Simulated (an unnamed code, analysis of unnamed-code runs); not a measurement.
**monolayer IrCl3 with a Li adatom (hollow): binding, spin and levels**

Question: how strongly does the Li adatom (hollow) bind to monolayer IrCl3, in which spin state, and does it put states into the gap? Model: a cell of 32 host atoms with 1 Li put in, with vacuum above and below.

Program: the unnamed code. Level of theory: plane-wave PAW DFT, PBE; supercells relaxed in a periodic cell with vacuum, the primitive cell and the final single points with the Coulomb interaction cut along the normal. Results are calculated unless marked as measured.

Report form: the programs' logs are mostly left out.

## Step 1: The structure

The cell holds 33 atoms: 8 Ir, 24 Cl and 1 Li. Cell: a = 12.273 Å, b = 12.272 Å, c = 37.000 Å, α = 90.0°, β = 90.0°, γ = 120.0°. It derives from IrCl3 (IrCl3 monolayer (from C2/m)), repeated 2×2×1. Vacuum lies along c. Nearest the centre at fractional (0.481, 0.500, 0.577): Li33 at 0.00 Å, Cl24 at 2.56 Å, Cl7 at 2.59 Å, Cl30 at 2.59 Å, Ir1 at 3.55 Å, Ir26 at 3.55 Å, Cl27 at 4.16 Å, Cl22 at 4.38 Å.

Structure file:

```xyz
33
Lattice="12.2732 -0.0010 0.0000 -6.1347 10.6288 0.0000 0.0000 0.0000 37.0000" Properties=species:S:1:pos:R:3
Ir    3.9783    3.5416   18.5000
Ir    0.9098    1.7705   18.5000
Cl    0.0149   -0.0007   17.2068
Cl    2.8911    1.8815   17.2067
Cl   -0.1769    3.4310   17.2068
Cl   -1.0715    1.8817   19.7932
Cl    1.9971    3.4306   19.7933
Cl   -1.2634    5.3134   19.7932
Ir    0.9110    8.8560   18.5000
Ir   -2.1575    7.0849   18.5000
Cl   -3.0524    5.3137   17.2068
Cl   -0.1762    7.1960   17.2067
Cl   -3.2442    8.7454   17.2068
Cl   -4.1389    7.1961   19.7932
Cl   -1.0703    8.7450   19.7933
Cl   -4.3307   10.6278   19.7932
Ir   10.1149    3.5411   18.5000
Ir    7.0464    1.7700   18.5000
Cl    6.1515   -0.0012   17.2068
Cl    9.0277    1.8810   17.2067
Cl    5.9597    3.4305   17.2068
Cl    5.0651    1.8812   19.7932
Cl    8.1336    3.4301   19.7933
Cl    4.8732    5.3128   19.7932
Ir    7.0476    8.8555   18.5000
Ir    3.9791    7.0844   18.5000
Cl    3.0842    5.3132   17.2068
Cl    5.9604    7.1954   17.2067
Cl    2.8923    8.7449   17.2068
Cl    1.9977    7.1956   19.7932
Cl    5.0663    8.7445   19.7933
Cl    1.8059   10.6272   19.7932
Li    2.8427    5.3123   21.3561
```

The cell's shortest repeat is 12.3 Å.

## Step 2: The perfect sheet

One layer is cut from the bulk crystal and relaxed, atoms and in-plane cell, with the Coulomb interaction cut along the normal so that the layer doesn't feel its images.

Input file cell/input.yaml:

```yaml
crystal:
  lattice:
    - [6.082058, 0.0, 0.0]
    - [-3.039655, 5.266423, 0.0]
    - [0.0, 0.0, 26.599004]
  atoms:
    - { symbol: Ir, position: [0.9813894, 0.6664787, 0.5] }
    - { symbol: Ir, position: [0.3148691, 0.3332185, 0.5] }
    - { symbol: Cl, position: [0.0, 0.0, 0.4512725] }
    - { symbol: Cl, position: [0.6481292, 0.3519229, 0.4511447] }
    - { symbol: Cl, position: [0.2962584, 0.6481292, 0.4512725] }
    - { symbol: Cl, position: [0.0, 0.351568, 0.5487275] }
    - { symbol: Cl, position: [0.6481292, 0.6477743, 0.5488553] }
    - { symbol: Cl, position: [0.2962584, 0.9996972, 0.5487275] }
  periodic: [true, true, false]
basis:
  ecutwfc: 420
  xc_grid: 2
hamiltonian:
  xc: pbe
kpoints:
  mp_grid: { grid: [6, 6, 1] }
scf:
  occupations: { method: fermi_dirac, width: 0.02 }
  max_iter: 60
relax:
  f_tol: 0.005
  max_steps: 60
  cell: {}
output:
  forces: true
checkpoint:
  write: "../cell.run"
  compress: false
  write_wavefunctions: false
  write_every: 100000
```

The run is started by

```console
$ dft run input.yaml --threads 4 --pin off --max-ram 9420MiB --backend cpu --events-out ev --progress --plain --runs-dir out
```

Wall time 36 s (4 threads of Arm Neoverse V2, shared host); peak memory 1.6 GiB.

The in-plane vectors went from 6.082 and 6.081 Å, as in the bulk, to 6.137 and 6.136 Å; the layer is 2.59 Å thick between its outer atoms.

## Step 3: Does the sheet stay flat and symmetric?

The defect-free supercell is relaxed from atoms displaced by 0.08 Å at random. A buckling or a charge-density wave of the sheet itself would otherwise be counted to the defect.

Input file pristine.relax/input.yaml:

```yaml
crystal:
  lattice:
    - [12.2731678932, -0.0010280842, 0.0]
    - [-6.1347015236, 10.6288162747, 0.0]
    - [0.0, 0.0, 15.0]
  atoms:
    - { symbol: Ir, position: [0.4907255917, 0.3332547927, 0.5] }
    - { symbol: Ir, position: [0.1574036208, 0.1665938073, 0.5] }
    - { symbol: Cl, position: [0.0011845025, -6.63084e-05, 0.4137860344] }
    - { symbol: Cl, position: [0.3240646062, 0.1770543105, 0.4137768873] }
[... 22 atom lines left out ...]
    - { symbol: Cl, position: [0.5011845025, 0.4999336916, 0.4137860344] }
    - { symbol: Cl, position: [0.8240646062, 0.6770543105, 0.4137768873] }
    - { symbol: Cl, position: [0.64694471, 0.8228137953, 0.4137860344] }
    - { symbol: Cl, position: [0.5011845025, 0.6770348047, 0.5862139656] }
    - { symbol: Cl, position: [0.8240646063, 0.8227942895, 0.5862231127] }
    - { symbol: Cl, position: [0.64694471, 0.9999149084, 0.5862139656] }
basis:
  ecutwfc: 420
  xc_grid: 2
hamiltonian:
  xc: pbe
kpoints:
  mp_grid: { grid: [1, 1, 1] }
scf:
  occupations: { method: fermi_dirac, width: 0.01 }
  max_iter: 60
output:
  forces: true
relax:
  f_tol: 0.015
  max_steps: 100
  random_displacement: { amplitude: 0.08, seed: 588 }
```

The job ended after 28 s (4 threads; peak memory 1.6 GiB).

At the zone centre alone the symmetric supercell lies within 1 meV an atom of the primitive cell's dense mesh.

It returns to the energy of the symmetric cell, so the symmetric sheet is kept as the host.

## Step 4: Band edges against the vacuum level

With the interaction cut along the normal, the potential far from the sheet is the zero of energy, so band edges and defect states of different cells share one scale, as long as a cell has no dipole along the normal.

Input file host/input.yaml:

```yaml
crystal:
  lattice:
    - [6.1365839466, -0.0005140421, 0.0]
    - [-3.0673507618, 5.3144081373, 0.0]
    - [0.0, 0.0, 37.0]
  atoms:
    - { symbol: Ir, position: [0.9814511833, 0.6665095854, 0.5] }
    - { symbol: Ir, position: [0.3148072417, 0.3331876146, 0.5] }
    - { symbol: Cl, position: [0.002369005, -0.0001326169, 0.4650483923] }
    - { symbol: Cl, position: [0.6481292125, 0.354108621, 0.465044684] }
    - { symbol: Cl, position: [0.29388942, 0.6456275906, 0.4650483923] }
    - { symbol: Cl, position: [0.002369005, 0.3540696094, 0.5349516077] }
    - { symbol: Cl, position: [0.6481292125, 0.645588579, 0.534955316] }
    - { symbol: Cl, position: [0.29388942, 0.9998298169, 0.5349516077] }
  periodic: [true, true, false]
basis:
  ecutwfc: 420
  xc_grid: 2
hamiltonian:
  xc: pbe
kpoints:
  mp_grid: { grid: [2, 2, 1] }
  band_path: { path: [VBM, CBM], npoints: 1 }
scf:
  occupations: { method: fixed }
  max_iter: 60
output:
  forces: true
  eigenvalues: true
  write_potential: true
  volumetric_format: npy
```

The job ended after 20 s (4 threads; peak memory 1.5 GiB; 74 s of CPU time).

The band edges were searched for over the zone, on the density of this mesh. The valence top lies 6.14 eV and the conduction bottom 4.17 eV below the vacuum level: a gap of 1.98 eV.

## Step 5: Relaxing the neutral defect

Atoms start from random displacements, so no symmetry is imposed. The relaxation runs in a plain periodic cell, 22 Å high against 37 Å with the cut-off, with 19 Å between the perfect sheet and its image; that is cheaper, but a defect with a dipole feels the field of its images there. The electron count is odd, and the moment is held at 1 μB.

Input file q0_M1.relax_smeared/input.yaml:

```yaml
crystal:
  lattice:
    - [12.27316789, -0.00102808, 0.0]
    - [-6.13470152, 10.62881627, 0.0]
    - [0.0, 0.0, 22.0]
  atoms:
    - { symbol: Ir, position: [0.49072559, 0.33325479, 0.5] }
    - { symbol: Ir, position: [0.15740362, 0.16659381, 0.5] }
    - { symbol: Cl, position: [0.0011845, -6.631e-05, 0.44121775] }
    - { symbol: Cl, position: [0.32406461, 0.17705431, 0.44121151] }
    - { symbol: Cl, position: [0.14694471, 0.3228138, 0.44121775] }
    - { symbol: Cl, position: [0.0011845, 0.1770348, 0.55878225] }
    - { symbol: Cl, position: [0.32406461, 0.32279429, 0.55878849] }
    - { symbol: Cl, position: [0.14694471, 0.49991491, 0.55878225] }
[... 21 atom lines left out ...]
    - { symbol: Cl, position: [0.5011845, 0.6770348, 0.55878225] }
    - { symbol: Cl, position: [0.82406461, 0.82279429, 0.55878849] }
    - { symbol: Cl, position: [0.64694471, 0.99991491, 0.55878225] }
    - { symbol: Li, position: [0.481463, 0.499849, 0.62982291] }
basis:
  ecutwfc: 420
  xc_grid: 2
hamiltonian:
  xc: pbe
kpoints:
  mp_grid: { grid: [1, 1, 1] }
magnetization:
  spin_polarized: true
  initial_magnetization: 1
  spin_locking: { lock_magnetization: hard }
scf:
  occupations: { method: fermi_dirac, width: 0.01 }
  max_iter: 60
output:
  forces: true
relax:
  f_tol: 0.03
  max_steps: 80
  random_displacement: { amplitude: 0.03, seed: 538 }
```

The job ended after 5.5 min (4 threads; peak memory 3.6 GiB).

In the next tables energies count from the displaced start, and moves from the positions in the input.

The steps of the relaxation:

| step | energy less that of the first step (eV) | largest force component (eV/Å) |
| --- | --- | --- |
| 1 | 0.0000 | 0.7207 |
| 2 | -0.3131 | 0.3988 |
| 3 | -0.4271 | 0.1981 |
| 4 | -0.4655 | 0.1337 |
| 5 | -0.4892 | 0.0819 |
| 6 | -0.5066 | 0.0974 |
| 7 | -0.5260 | 0.1903 |
| 8 | -0.5719 | 0.1979 |
| 9 | -0.5678 | 0.3897 |
| 10 | -0.6131 | 0.0753 |
| 11 | -0.6257 | 0.0488 |
| 12 | -0.6337 | 0.0428 |
| 13 | -0.6272 | 0.1091 |
| 14 | -0.6378 | 0.0274 |

Relaxation steps 9, 13 were tried and not accepted.

The atoms that moved most (Å, from the sites as typed, ahead of the random displacement, the mean shift of all atoms taken out):

| atom | dx | dy | dz | length |
| --- | --- | --- | --- | --- |
| Cl7 | 0.259 | 0.059 | 0.487 | 0.555 |
| Li33 | 0.113 | 0.132 | -0.362 | 0.401 |
| Cl3 | -0.039 | -0.259 | -0.256 | 0.366 |
| Cl24 | 0.152 | 0.067 | 0.111 | 0.200 |
| Cl27 | -0.051 | -0.028 | 0.189 | 0.198 |
| Cl30 | 0.026 | 0.106 | 0.133 | 0.171 |
| Cl4 | -0.044 | 0.088 | 0.137 | 0.169 |
| Ir1 | 0.024 | -0.013 | 0.150 | 0.152 |

Final coordinates:

```xyz
33
Lattice="12.2732 -0.0010 0.0000 -6.1347 10.6288 0.0000 0.0000 0.0000 22.0000" Properties=species:S:1:pos:R:3
Ir    4.0011    3.5264   11.1533
Ir    0.8131    1.7454   10.9303
Cl   -0.0258   -0.2618    9.4543
Cl    2.8456    1.9672    9.8471
Cl   -0.2233    3.4558    9.6856
Cl   -1.1718    1.8292   12.1984
Cl    2.2543    3.4872   12.7836
Cl   -1.2726    5.2977   12.2856
Ir    0.9069    8.8752   11.0077
Ir   -2.1482    7.0905   10.9969
Cl   -3.0671    5.3555    9.6900
Cl   -0.1550    7.1944    9.7211
Cl   -3.2355    8.7101    9.6658
Cl   -4.1068    7.2214   12.3129
Cl   -1.0834    8.7794   12.2814
Cl   -4.4053   10.6131   12.1724
Ir   10.0692    3.5543   10.9619
Ir    7.0279    1.7622   10.9717
Cl    6.1644   -0.0367    9.6884
Cl    8.9727    1.9270    9.6368
Cl    5.8618    3.3822    9.6988
Cl    5.1028    1.8144   12.3428
Cl    8.0798    3.4419   12.2540
Cl    5.0239    5.3778   12.4079
Ir    7.0452    8.8061   10.9274
Ir    3.9956    7.0924   11.0655
Cl    3.0315    5.2831    9.8992
Cl    5.9214    7.0746    9.7285
Cl    2.8988    8.7015    9.7374
Cl    2.0221    7.2989   12.4290
Cl    5.0928    8.7969   12.2601
Cl    1.8359   10.6525   12.2699
Li    2.9539    5.4422   13.4977
```

With the common shift of the atoms taken out, the largest displacement is 0.55 Å, and the sheet with its defect is 1.46 Å thicker than the perfect one.

The adatom ends 0.71 Å above the sheet's highest atom, with Cl7 at 2.20 Å, Cl30 at 2.34 Å, Cl24 at 2.34 Å and Ir26 at 3.12 Å nearest.

## Step 6: Energies and states on the vacuum scale

Single points with the cut-off give energies without the images along the normal, and levels against the vacuum; the images in the plane remain.

The cell differs from the one that the last finished run ended in (c 22.000 → 37.000 Å).

Input file q0_M1.point.pbe/input.yaml:

```yaml
crystal:
  lattice:
    - [12.27316789, -0.00102808, 0.0]
    - [-6.13470152, 10.62881627, 0.0]
    - [0.0, 0.0, 37.0]
  atoms:
    - { symbol: Ir, position: [0.49186767, 0.33182579, 0.50414257] }
    - { symbol: Ir, position: [0.14833823, 0.16422961, 0.49811559] }
[... 4 atom lines left out ...]
    - { symbol: Cl, position: [0.34769225, 0.32812313, 0.54820604] }
[... 16 atom lines left out ...]
    - { symbol: Cl, position: [0.66227251, 0.50602408, 0.53805159] }
[... 1 atom line left out ...]
    - { symbol: Ir, position: [0.65912433, 0.66734271, 0.50176928] }
[... 3 atom lines left out ...]
    - { symbol: Cl, position: [0.50803269, 0.68675535, 0.53862124] }
[... 2 atom lines left out ...]
    - { symbol: Li, position: [0.49663458, 0.51207395, 0.56750516] }
  periodic: [true, true, false]
basis:
  ecutwfc: 420
  xc_grid: 2
hamiltonian:
  xc: pbe
kpoints:
  mp_grid: { grid: [1, 1, 1] }
magnetization:
  spin_polarized: true
  initial_magnetization: 1
  spin_locking: { lock_magnetization: hard }
scf:
  occupations: { method: fermi_dirac, width: 0.01 }
  max_iter: 60
output:
  forces: true
  eigenvalues: true
  eigenstates: { localisation: true }
  populations: true
  band_densities: [{ bands: [v1, v1] }, { bands: [c1, c1] }]
  dos: { e_range: [-4, 4], de: 0.05, method: smearing }
  write_density: true
  write_potential: true
  volumetric_format: npy
checkpoint:
  write: "../q0_M1.point.pbe.run"
  compress: false
  write_wavefunctions: false
  write_every: 100000
```

Run time: 88 s. Hardware: 4 threads; peak memory 5.9 GiB; 5.7 min of CPU time.

With the cut-off the largest force on the relaxed structure is 0.032 eV/Å, so the structure stays at rest.

States next to the filling edge at the first k-point, on the run's own zero (eigenstates.tsv). The participation number counts the atoms that a state is spread over, of 33; bands count from 0.

| spin | band | energy (eV) | occupation | participation | largest share on | share |
| --- | --- | --- | --- | --- | --- | --- |
| down | 147 | -5.908 | 1.00 | 9.8 | Ir25 | 0.22 |
| down | 148 | -5.875 | 1.00 | 7.1 | Ir25 | 0.32 |
| down | 149 | -5.842 | 1.00 | 9.1 | Ir25 | 0.27 |
| down | 150 | -5.403 | 1.00 | 2.8 | Ir2 | 0.57 |
| down | 151 | -5.363 | 1.00 | 2.6 | Ir2 | 0.61 |
| down | 152 | -5.326 | 1.00 | 2.8 | Ir2 | 0.58 |
| down | 153 | -4.171 | 0.00 | 5.3 | Ir9 | 0.37 |
| down | 154 | -4.110 | 0.00 | 6.3 | Ir26 | 0.33 |
| down | 155 | -3.928 | 0.00 | 7.1 | Ir26 | 0.33 |
| down | 156 | -3.910 | 0.00 | 12.1 | Ir9 | 0.19 |
| down | 157 | -3.841 | 0.00 | 12.3 | Ir1 | 0.18 |
| up | 148 | -5.904 | 1.00 | 8.8 | Ir25 | 0.27 |
| up | 149 | -5.849 | 1.00 | 9.3 | Ir25 | 0.27 |
| up | 150 | -5.576 | 1.00 | 3.0 | Ir2 | 0.55 |
| up | 151 | -5.548 | 1.00 | 3.6 | Ir2 | 0.51 |
| up | 152 | -5.512 | 1.00 | 3.5 | Ir2 | 0.52 |
| up | 153 | -4.769 | 1.00 | 2.7 | Ir2 | 0.56 |
| up | 154 | -4.172 | 0.00 | 5.2 | Ir9 | 0.38 |
| up | 155 | -4.112 | 0.00 | 6.2 | Ir26 | 0.34 |
| up | 156 | -3.926 | 0.00 | 6.1 | Ir26 | 0.35 |
| up | 157 | -3.880 | 0.00 | 10.6 | Ir9 | 0.21 |
| up | 158 | -3.841 | 0.00 | 10.6 | Ir9 | 0.21 |

Under PBE at the zone centre alone, the highest filled state is spin up, spread over 3 of 33 atoms, and the lowest empty one, 0.60 eV above it, is spin up, spread over 5 of 33 atoms.

Löwdin populations of the atoms near the centre, and their excess over far atoms of the same element, which can also hold differences between inequivalent host sites (the log counts sites from 0):

| atom | distance from the centre (Å) | electrons | excess |
| --- | --- | --- | --- |
| Li33 | 0.40 | 2.238 | - |
| Cl7 | 2.20 | 7.404 | 0.226 |
| Cl30 | 2.58 | 7.265 | 0.087 |
| Cl24 | 2.62 | 7.243 | 0.066 |
| Ir1 | 3.44 | 16.299 | 0.021 |
| Ir26 | 3.51 | 16.297 | 0.019 |
| Cl27 | 3.96 | 7.162 | -0.016 |
| Cl8 | 4.40 | 7.189 | 0.011 |

The largest moments in the atoms' spheres: Ir2 0.57, Cl3 0.12, Cl7 0.04, Ir1 -0.01, Cl6 0.01, Ir9 0.00 μB.

[end of part 1 of 2]

[Logs are printed without paths, hosts, clocks, repeated set-up lines and the standing remarks that a program may print on its own settings, such as how far it seeks lower states.]

[Hosts, paths, dates, database ids (printed as entryN), source tags and the programs' standing remarks are cut or masked in the printed files.]

[Maps of the electrostatic potential energy from the unnamed code leave out the sawtooth potential of an applied field or a dipole correction, so their vacuum need not be flat.]
